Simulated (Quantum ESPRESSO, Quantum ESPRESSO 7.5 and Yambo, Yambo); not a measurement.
# PbSe (Clausthalite): G0W0 with Yambo, start to end

Wanted: ground state, empty states, screening and self-energy for PbSe (Clausthalite).

Main program and level: Quantum ESPRESSO 7.5 and Yambo 5.3.0; PBE and many-body steps on it, plane waves.

## 1. Starting point

It takes space group Fm-3m (No. 225, cubic). Conventional cell: a = 6.121 Å, b = 6.121 Å, c = 6.121 Å, α = 90.00°, β = 90.00°, γ = 90.00°. Pb has 6 Se at 3.06 Å nearest. Se has 6 Pb at 3.06 Å nearest. Farther neighbours and most contacts between anions are not listed.

The cell and positions come from the Crystallography Open Database and are kept as given unless a step says otherwise. Spin-orbit coupling is left out unless a step names it.

## 2. Ground state

This step: Quantum ESPRESSO 7.5; DFT, PBE, plane waves, norm-conserving pseudopotentials.

The ground-state density comes first.

Contents of pw.in:

```
&control
  calculation = 'scf'
  prefix = 'x'
  outdir = 'o'
  pseudo_dir = 'pseudo'
/
&system
  ibrav = 0
  nat = 2
  ntyp = 2
  ecutwfc = 78.0
  nbnd = 20
  force_symmorphic = .true.
/
&electrons
  conv_thr = 1e-10
  electron_maxstep = 80
  mixing_beta = 0.5
/
ATOMIC_SPECIES
  Pb 207.2 Pb.upf
  Se 78.971 Se.upf
CELL_PARAMETERS angstrom
  -0.0000000000 3.0606500000 3.0606500000
  3.0606500000 -0.0000000000 3.0606500000
  3.0606500000 3.0606500000 -0.0000000000
ATOMIC_POSITIONS crystal
  Pb 0.0000000000 0.0000000000 0.0000000000
  Se 0.5000000000 0.5000000000 0.5000000000
K_POINTS automatic
  6 6 6 0 0 0
```

Run with:

```
$ OMP_NUM_THREADS=1 mpirun -n 4 pw.x -nk 4 -in pw.in > pw.out
```

The program printed:

```text
Program PWSCF v.7.5 starts

     This program is part of the open-source Quantum ESPRESSO suite
     for quantum simulation of materials; please cite
         "P. Giannozzi et al., J. Phys.:Condens. Matter 21 395502 (2009);
         "P. Giannozzi et al., J. Phys.:Condens. Matter 29 465901 (2017);
         "P. Giannozzi et al., J. Chem. Phys. 152 154105 (2020);
     in publications or presentations arising from this work. More details at
     Message from routine setup:
     using ibrav=0 with symmetry is DISCOURAGED, use correct ibrav instead

     G-vector sticks info

     bravais-lattice index     =            0
     lattice parameter (alat)  =       8.1795  a.u.
     unit-cell volume          =     386.9614 (a.u.)^3
     number of atoms/cell      =            2
     number of atomic types    =            2
     number of electrons       =        30.00
     number of Kohn-Sham states=           20
     kinetic-energy cutoff     =      78.0000  Ry
     charge density cutoff     =     312.0000  Ry
     scf convergence threshold =      1.0E-10
     mixing beta               =       0.5000
     number of iterations used =            8  plain     mixing
     Exchange-correlation= PBE
                           (   1   4   3   4   0   0   0)

     celldm(1)=   8.179515  celldm(2)=   0.000000  celldm(3)=   0.000000
     celldm(4)=   0.000000  celldm(5)=   0.000000  celldm(6)=   0.000000

     crystal axes: (cart. coord. in units of alat)
               a(1) = (  -0.000000   0.707107   0.707107 )
               a(2) = (   0.707107  -0.000000   0.707107 )
               a(3) = (   0.707107   0.707107  -0.000000 )

     reciprocal axes: (cart. coord. in units 2 pi/alat)
               b(1) = ( -0.707107  0.707107  0.707107 )
               b(2) = (  0.707107 -0.707107  0.707107 )
               b(3) = (  0.707107  0.707107 -0.707107 )
     Pseudo is Norm-conserving + core correction, Zval = 14.0
     Generated using ONCVPSP code by D. R. Hamann
     Using radial grid of 1678 points,  6 beta functions with:
     Pseudo is Norm-conserving + core correction, Zval = 16.0
     Generated using ONCVPSP code by D. R. Hamann
     Using radial grid of 1214 points,  6 beta functions with:
     Pb               14.00   207.20000     Pb( 1.00)
     Se               16.00    78.97100     Se( 1.00)

     48 Sym. Ops., with inversion, found

   Cartesian axes

     site n.     atom                  positions (alat units)
         1        Pb     tau(   1) = (   0.0000000   0.0000000   0.0000000  )
         2        Se     tau(   2) = (   0.7071068   0.7071068   0.7071068  )

     number of k points=    16
                       cart. coord. in units 2pi/alat
        k(    1) = (   0.0000000   0.0000000   0.0000000), wk =   0.0092593
        k(    2) = (   0.1178511   0.1178511  -0.1178511), wk =   0.0740741
        k(    3) = (   0.2357023   0.2357023  -0.2357023), wk =   0.0740741
        k(    4) = (  -0.3535534  -0.3535534   0.3535534), wk =   0.0370370
        k(    5) = (   0.2357023   0.0000000  -0.0000000), wk =   0.0555556
        k(    6) = (   0.3535534   0.1178511  -0.1178511), wk =   0.2222222
        k(    7) = (  -0.2357023  -0.4714045   0.4714045), wk =   0.2222222
        k(    8) = (  -0.1178511  -0.3535534   0.3535534), wk =   0.2222222
        k(    9) = (   0.0000000  -0.2357023   0.2357023), wk =   0.1111111
        k(   10) = (   0.4714045   0.0000000  -0.0000000), wk =   0.0555556
     [... 4 further rows ...]
        k(   15) = (  -0.1178511  -0.3535534   0.5892557), wk =   0.2222222
        k(   16) = (  -0.7071068   0.2357023   0.0000000), wk =   0.1111111

     Dense  grid:    35845 G-vectors     FFT dimensions: (  45,  45,  45)

     Initial potential from superposition of free atoms

     starting charge      29.9978, renormalised to      30.0000
     Starting wfcs are   18 randomized atomic wfcs +    2 random wfcs

     per-process dynamical memory:    29.5 Mb

     Self-consistent Calculation

     iteration #  1     ecut=    78.00 Ry     beta= 0.50

     Threshold (ethr) on eigenvalues was too large:
     Diagonalizing with lowered threshold

     total energy              =    -383.29928380 Ry
     estimated scf accuracy    <       0.07372611 Ry

     iteration #  2     ecut=    78.00 Ry     beta= 0.50

     total energy              =    -383.31789555 Ry
     estimated scf accuracy    <       0.00680715 Ry

     iteration #  3     ecut=    78.00 Ry     beta= 0.50

     total energy              =    -383.31921320 Ry
     estimated scf accuracy    <       0.00064144 Ry

     iteration #  4     ecut=    78.00 Ry     beta= 0.50

     total energy              =    -383.31927828 Ry
     estimated scf accuracy    <       0.00003088 Ry

     iteration #  5     ecut=    78.00 Ry     beta= 0.50

     total energy              =    -383.31927921 Ry
     estimated scf accuracy    <       0.00000659 Ry

     iteration #  6     ecut=    78.00 Ry     beta= 0.50

     total energy              =    -383.31928097 Ry
     estimated scf accuracy    <       0.00000074 Ry

     iteration #  7     ecut=    78.00 Ry     beta= 0.50

     total energy              =    -383.31928096 Ry
     estimated scf accuracy    <       0.00000011 Ry

     iteration #  8     ecut=    78.00 Ry     beta= 0.50

     total energy              =    -383.31928098 Ry
     estimated scf accuracy    <       0.00000008 Ry

     iteration #  9     ecut=    78.00 Ry     beta= 0.50

     total energy              =    -383.31928100 Ry
     estimated scf accuracy    <          2.3E-10 Ry

     iteration # 10     ecut=    78.00 Ry     beta= 0.50

     End of self-consistent calculation

          k = 0.0000 0.0000 0.0000 (  4573 PWs)   bands (ev):

   -37.7894 -37.7894 -37.7870 -37.7870 -37.7870  -7.3297  -7.3297  -7.3297
    -7.3241  -7.3241  -4.1047   3.1820   7.6216   7.6216   7.6216  14.2055
    14.2055  14.2055  16.0233  16.0233

          k = 0.1179 0.1179-0.1179 (  4498 PWs)   bands (ev):

   -37.7892 -37.7892 -37.7869 -37.7869 -37.7869  -7.3316  -7.3316  -7.3287
    -7.3201  -7.3201  -3.8979   2.5268   7.6928   7.6928   8.0682  12.6295
    13.1534  13.1534  15.8423  16.6097

          k = 0.2357 0.2357-0.2357 (  4546 PWs)   bands (ev):

   -37.7893 -37.7893 -37.7869 -37.7869 -37.7869  -7.3436  -7.3436  -7.3273
    -7.3040  -7.3040  -3.3850   1.3213   7.8860   7.8860   8.8187  10.8403
    11.7736  11.7736  16.6118  18.0940

          k =-0.3536-0.3536 0.3536 (  4476 PWs)   bands (ev):

     [... further k-points ...]

     highest occupied, lowest unoccupied level (ev):     9.4902    9.7875

!    total energy              =    -383.31928100 Ry
     estimated scf accuracy    <          2.1E-11 Ry

     The total energy is the sum of the following terms:
     one-electron contribution =    -173.56552935 Ry
     hartree contribution      =     100.02841460 Ry
     xc contribution           =     -88.42576557 Ry
     ewald contribution        =    -221.35640068 Ry

     convergence has been achieved in  10 iterations

     XML data file, charge density, pseudopotentials, collected wavefunctions

=------------------------------------------------------------------------------=
   JOB DONE.
=------------------------------------------------------------------------------=
```

Elapsed: 7.6 s, on 4 MPI ranks of Arm Neoverse V1, shared host; peak memory 0.28 GiB.

This step gave:

```
total energy               : -5215.3245 eV
gap                        : 0.2973 eV
k of the valence top       : 0, 0, -0.5
k of the conduction bottom : 0, 0, -0.5
least direct gap           : 0.2973 eV
```

The gap is direct, at (0.000, 0.000, -0.500).

## 3. Bands along the symmetry lines

Levels along a band path, at the cheap level, show where the edges lie and whether the meshes to come will hold them.

Contents of pw.in:

```
&control
  calculation = 'bands'
  prefix = 'x'
  outdir = 'o'
  pseudo_dir = 'pseudo'
/
&system
  ibrav = 0
  nat = 2
  ntyp = 2
  ecutwfc = 78.0
  nbnd = 21
  force_symmorphic = .true.
/
&electrons
  conv_thr = 1e-9
  electron_maxstep = 80
  diago_full_acc = .true.
  diago_thr_init = 5e-6
/
ATOMIC_SPECIES
  Pb 207.2 Pb.upf
  Se 78.971 Se.upf
CELL_PARAMETERS angstrom
  -0.0000000000 3.0606500000 3.0606500000
  3.0606500000 -0.0000000000 3.0606500000
  3.0606500000 3.0606500000 -0.0000000000
ATOMIC_POSITIONS crystal
  Pb 0.0000000000 0.0000000000 0.0000000000
  Se 0.5000000000 0.5000000000 0.5000000000
K_POINTS crystal
  50
  0.00000000 0.00000000 0.00000000 1
  0.06250000 0.00000000 0.06250000 1
  0.12500000 0.00000000 0.12500000 1
  0.18750000 0.00000000 0.18750000 1
  0.25000000 0.00000000 0.25000000 1
  0.31250000 0.00000000 0.31250000 1
  0.37500000 0.00000000 0.37500000 1
  0.43750000 0.00000000 0.43750000 1
  0.50000000 0.00000000 0.50000000 1
  0.51562500 0.03125000 0.51562500 1
  0.53125000 0.06250000 0.53125000 1
  0.54687500 0.09375000 0.54687500 1
  0.56250000 0.12500000 0.56250000 1
  0.57812500 0.15625000 0.57812500 1
  0.59375000 0.18750000 0.59375000 1
  0.60937500 0.21875000 0.60937500 1
  0.62500000 0.25000000 0.62500000 1
  0.37500000 0.37500000 0.75000000 1
  0.32812500 0.32812500 0.65625000 1
  0.28125000 0.28125000 0.56250000 1
  0.23437500 0.23437500 0.46875000 1
  0.18750000 0.18750000 0.37500000 1
  0.14062500 0.14062500 0.28125000 1
  0.09375000 0.09375000 0.18750000 1
  0.04687500 0.04687500 0.09375000 1
  0.00000000 0.00000000 0.00000000 1
  0.06250000 0.06250000 0.06250000 1
  0.12500000 0.12500000 0.12500000 1
  0.18750000 0.18750000 0.18750000 1
  0.25000000 0.25000000 0.25000000 1
  0.31250000 0.31250000 0.31250000 1
  0.37500000 0.37500000 0.37500000 1
  0.43750000 0.43750000 0.43750000 1
  0.50000000 0.50000000 0.50000000 1
  0.50000000 0.46875000 0.53125000 1
  0.50000000 0.43750000 0.56250000 1
  0.50000000 0.40625000 0.59375000 1
  0.50000000 0.37500000 0.62500000 1
  0.50000000 0.34375000 0.65625000 1
  0.50000000 0.31250000 0.68750000 1
  0.50000000 0.28125000 0.71875000 1
  0.50000000 0.25000000 0.75000000 1
  0.50000000 0.21875000 0.71875000 1
  0.50000000 0.18750000 0.68750000 1
  0.50000000 0.15625000 0.65625000 1
  0.50000000 0.12500000 0.62500000 1
  0.50000000 0.09375000 0.59375000 1
  0.50000000 0.06250000 0.56250000 1
  0.50000000 0.03125000 0.53125000 1
  0.50000000 0.00000000 0.50000000 1
```

The program printed:

```text
[banner, memory and clock lines left out]
Program PWSCF v.7.5 starts

     Atomic positions and unit cell read from directory:
     o/x.save/

     Message from routine setup:
     using ibrav=0 with symmetry is DISCOURAGED, use correct ibrav instead

     G-vector sticks info

     bravais-lattice index     =            0
     lattice parameter (alat)  =       8.1795  a.u.
     unit-cell volume          =     386.9614 (a.u.)^3
     number of atoms/cell      =            2
     number of atomic types    =            2
     number of electrons       =        30.00
     number of Kohn-Sham states=           21
     kinetic-energy cutoff     =      78.0000  Ry
     charge density cutoff     =     312.0000  Ry
     Exchange-correlation= PBE
                           (   1   4   3   4   0   0   0)

     celldm(1)=   8.179515  celldm(2)=   0.000000  celldm(3)=   0.000000
     celldm(4)=   0.000000  celldm(5)=   0.000000  celldm(6)=   0.000000

     crystal axes: (cart. coord. in units of alat)
               a(1) = (  -0.000000   0.707107   0.707107 )
               a(2) = (   0.707107  -0.000000   0.707107 )
               a(3) = (   0.707107   0.707107  -0.000000 )

     reciprocal axes: (cart. coord. in units 2 pi/alat)
               b(1) = ( -0.707107  0.707107  0.707107 )
               b(2) = (  0.707107 -0.707107  0.707107 )
               b(3) = (  0.707107  0.707107 -0.707107 )
     Pseudo is Norm-conserving + core correction, Zval = 14.0
     Generated using ONCVPSP code by D. R. Hamann
     Using radial grid of 1678 points,  6 beta functions with:
     Pseudo is Norm-conserving + core correction, Zval = 16.0
     Generated using ONCVPSP code by D. R. Hamann
     Using radial grid of 1214 points,  6 beta functions with:
     Pb               14.00   207.20000     Pb( 1.00)
     Se               16.00    78.97100     Se( 1.00)

     48 Sym. Ops., with inversion, found

   Cartesian axes

     site n.     atom                  positions (alat units)
         1        Pb     tau(   1) = (   0.0000000   0.0000000   0.0000000  )
         2        Se     tau(   2) = (   0.7071068   0.7071068   0.7071068  )

     number of k points=    50
                       cart. coord. in units 2pi/alat
        k(    1) = (   0.0000000   0.0000000   0.0000000), wk =   0.0400000
        k(    2) = (   0.0000000   0.0883883   0.0000000), wk =   0.0400000
        k(    3) = (   0.0000000   0.1767767   0.0000000), wk =   0.0400000
[...]
[... 38 further rows ...]
        k(   49) = (   0.0441942   0.7071068   0.0000000), wk =   0.0400000
        k(   50) = (   0.0000000   0.7071068   0.0000000), wk =   0.0400000

     Dense  grid:    35845 G-vectors     FFT dimensions: (  45,  45,  45)

     The potential is recalculated from file :
     o/x.save/charge-density

     Starting wfcs are   18 randomized atomic wfcs +    3 random wfcs

     Band Structure Calculation

     End of band structure calculation

          k = 0.0000 0.0000 0.0000 (  4573 PWs)   bands (ev):

   -37.7895 -37.7895 -37.7870 -37.7870 -37.7870  -7.3297  -7.3297  -7.3297
    -7.3241  -7.3241  -4.1047   3.1820   7.6216   7.6216   7.6216  14.2055
    14.2055  14.2055  16.0233  16.0233  16.0233

          k = 0.0000 0.0884 0.0000 (  4537 PWs)   bands (ev):

   -37.7894 -37.7894 -37.7870 -37.7870 -37.7869  -7.3304  -7.3281  -7.3281
[...]
14.1386  14.1386  15.6864  16.3087  16.3087

          k = 0.0000 0.1768 0.0000 (  4513 PWs)   bands (ev):

[...]
14.0605  14.0605  15.0951  17.0249  17.0249

          k =-0.0000 0.2652 0.0000 (  4536 PWs)   bands (ev):

[...]
k = 0.0000 0.4419-0.0000 (  4512 PWs)   bands (ev):

[...]
k =-0.0000 0.5303 0.0000 (  4500 PWs)   bands (ev):

[...]
k = 0.0000 0.6187-0.0000 (  4488 PWs)   bands (ev):

[...]
k = 0.4640 0.4640-0.0000 (  4490 PWs)   bands (ev):

[...]
k = 0.3315 0.3315-0.0000 (  4491 PWs)   bands (ev):

[...]
k = 0.3094 0.7071-0.0000 (  4488 PWs)   bands (ev):

[...]
k = 0.2210 0.7071-0.0000 (  4494 PWs)   bands (ev):

[...]
k = 0.1768 0.7071-0.0000 (  4492 PWs)   bands (ev):

[...]
k = 0.0442 0.7071 0.0000 (  4468 PWs)   bands (ev):

[...]
14.9499  15.1352  15.5200  20.9032  21.2528

          k = 0.0000 0.7071 0.0000 (  4456 PWs)   bands (ev):

   -37.7892 -37.7892 -37.7869 -37.7867 -37.7867  -7.4527  -7.3478  -7.3051
    -7.2850  -7.2850  -2.6707   2.1073   4.5098   6.2617   6.2617  13.1965
    15.1032  15.1032  15.5418  20.8373  21.1404

     XML data file, pseudopotentials, collected wavefunctions
```

Run time: 6.4 s. Hardware: 4 MPI ranks; peak memory 0.24 GiB; 25 s of CPU time.

This step gave:

| Property | Result |
| --- | --- |
| gap | 0.2974 eV |
| k of the valence top | 0.5, 0.5, 0.5 |
| k of the conduction bottom | 0.5, 0.5, 0.5 |
| least direct gap | 0.2974 eV |

The gap is 0.297 eV, as in the run before at this level.

The electronic bands at the labelled points (eV, zero at the top of the highest filled band):

```
    point  band 12  band 13  band 14  band 15  band 16  band 17  band 18  band 19
        Γ    -6.31    -1.87    -1.87    -1.87     4.72     4.72     4.72     6.53
  halfway    -7.37    -2.60    -2.60    -1.63     2.40     4.57     4.77     4.77
        X    -7.38    -4.98    -3.23    -3.23     3.71     5.61     5.61     6.05
  halfway    -7.60    -4.88    -3.10    -2.99     3.87     5.10     5.33     5.88
        U    -8.04    -4.57    -2.72    -2.39     3.40     4.01     5.45     5.84
jump to K    -8.04    -4.57    -2.72    -2.39     3.40     4.01     5.45     5.84
  halfway    -7.80    -2.89    -1.37    -0.43     1.26     2.17     4.22     7.17
        Γ    -6.31    -1.87    -1.87    -1.87     4.72     4.72     4.72     6.53
  halfway    -7.57    -1.71    -1.71    -1.04     2.17     2.92     2.92     6.56
        L    -8.80    -1.47    -1.47     0.00     0.30     1.70     1.70     8.56
  halfway    -8.47    -3.25    -2.87    -0.82     1.40     3.43     4.11     7.65
        W    -8.02    -4.23    -4.23    -0.79     1.89     4.97     4.97     7.74
  halfway    -7.73    -4.78    -3.56    -2.23     3.83     4.13     5.73     6.14
        X    -7.38    -4.98    -3.23    -3.23     3.71     5.61     5.61     6.05
```

The electronic bands as a text plot (rows in eV, shown from -8.0 to 6.3 only):

```
    6.0 | +          ++++ +                                  ++++
    5.4 |  ++     +++++++++                                ++   +
    4.8 |++++++++++    ++  +++       ++++              ++++++  +
    4.2 | +     +++      ++   ++++++++  +++           ++     ++
    3.6 |       ++ ++++++++        ++    +++         ++      + ++
    3.0 |                  +       ++      ++       ++
    2.4 |  ++ ++           +++  +++         +++     +       +
    1.8 |    +              ++++ ++          +++++++   +++++
    1.2 |                     +++              +     ++
    0.6 |                                       + +++
    0.0 |                                       *+**
   -0.6 |                     *****          ***    *******
   -1.1 |  ***              **  *  **      **              **
   -1.7 |**   **           ***** ********************
   -2.3 |  *****         ***     ****               **       **
   -2.9 |       ***********     *                    **        **
   -3.5 |                   ****                      **     ****
   -4.1 |         *        *                            *****
   -4.7 |          ********                                 *****
   -5.3 |
   -5.9 |
   -6.5 |****                        ******
   -7.1 |    ***     *           ****      *
   -7.7 |       ***** ****      *           *              ******
         Γ           X  U|K            Γ         L        W     X
```

(Part 1 of 3 ends here.)

[Paths, hosts, dates, memory and timing lines, banners, echoed tables and standing remarks are left out of the program output.]

[Logs are printed without paths, hosts, clocks, repeated set-up lines and the standing remarks that a program may print on its own settings, such as how far it seeks lower states.]

[Runs of the session that timed out or met a known fault of the program may be left out.]

[Hosts, paths, dates, database ids (printed as entryN), source tags and the programs' standing remarks are cut or masked in the printed files.]
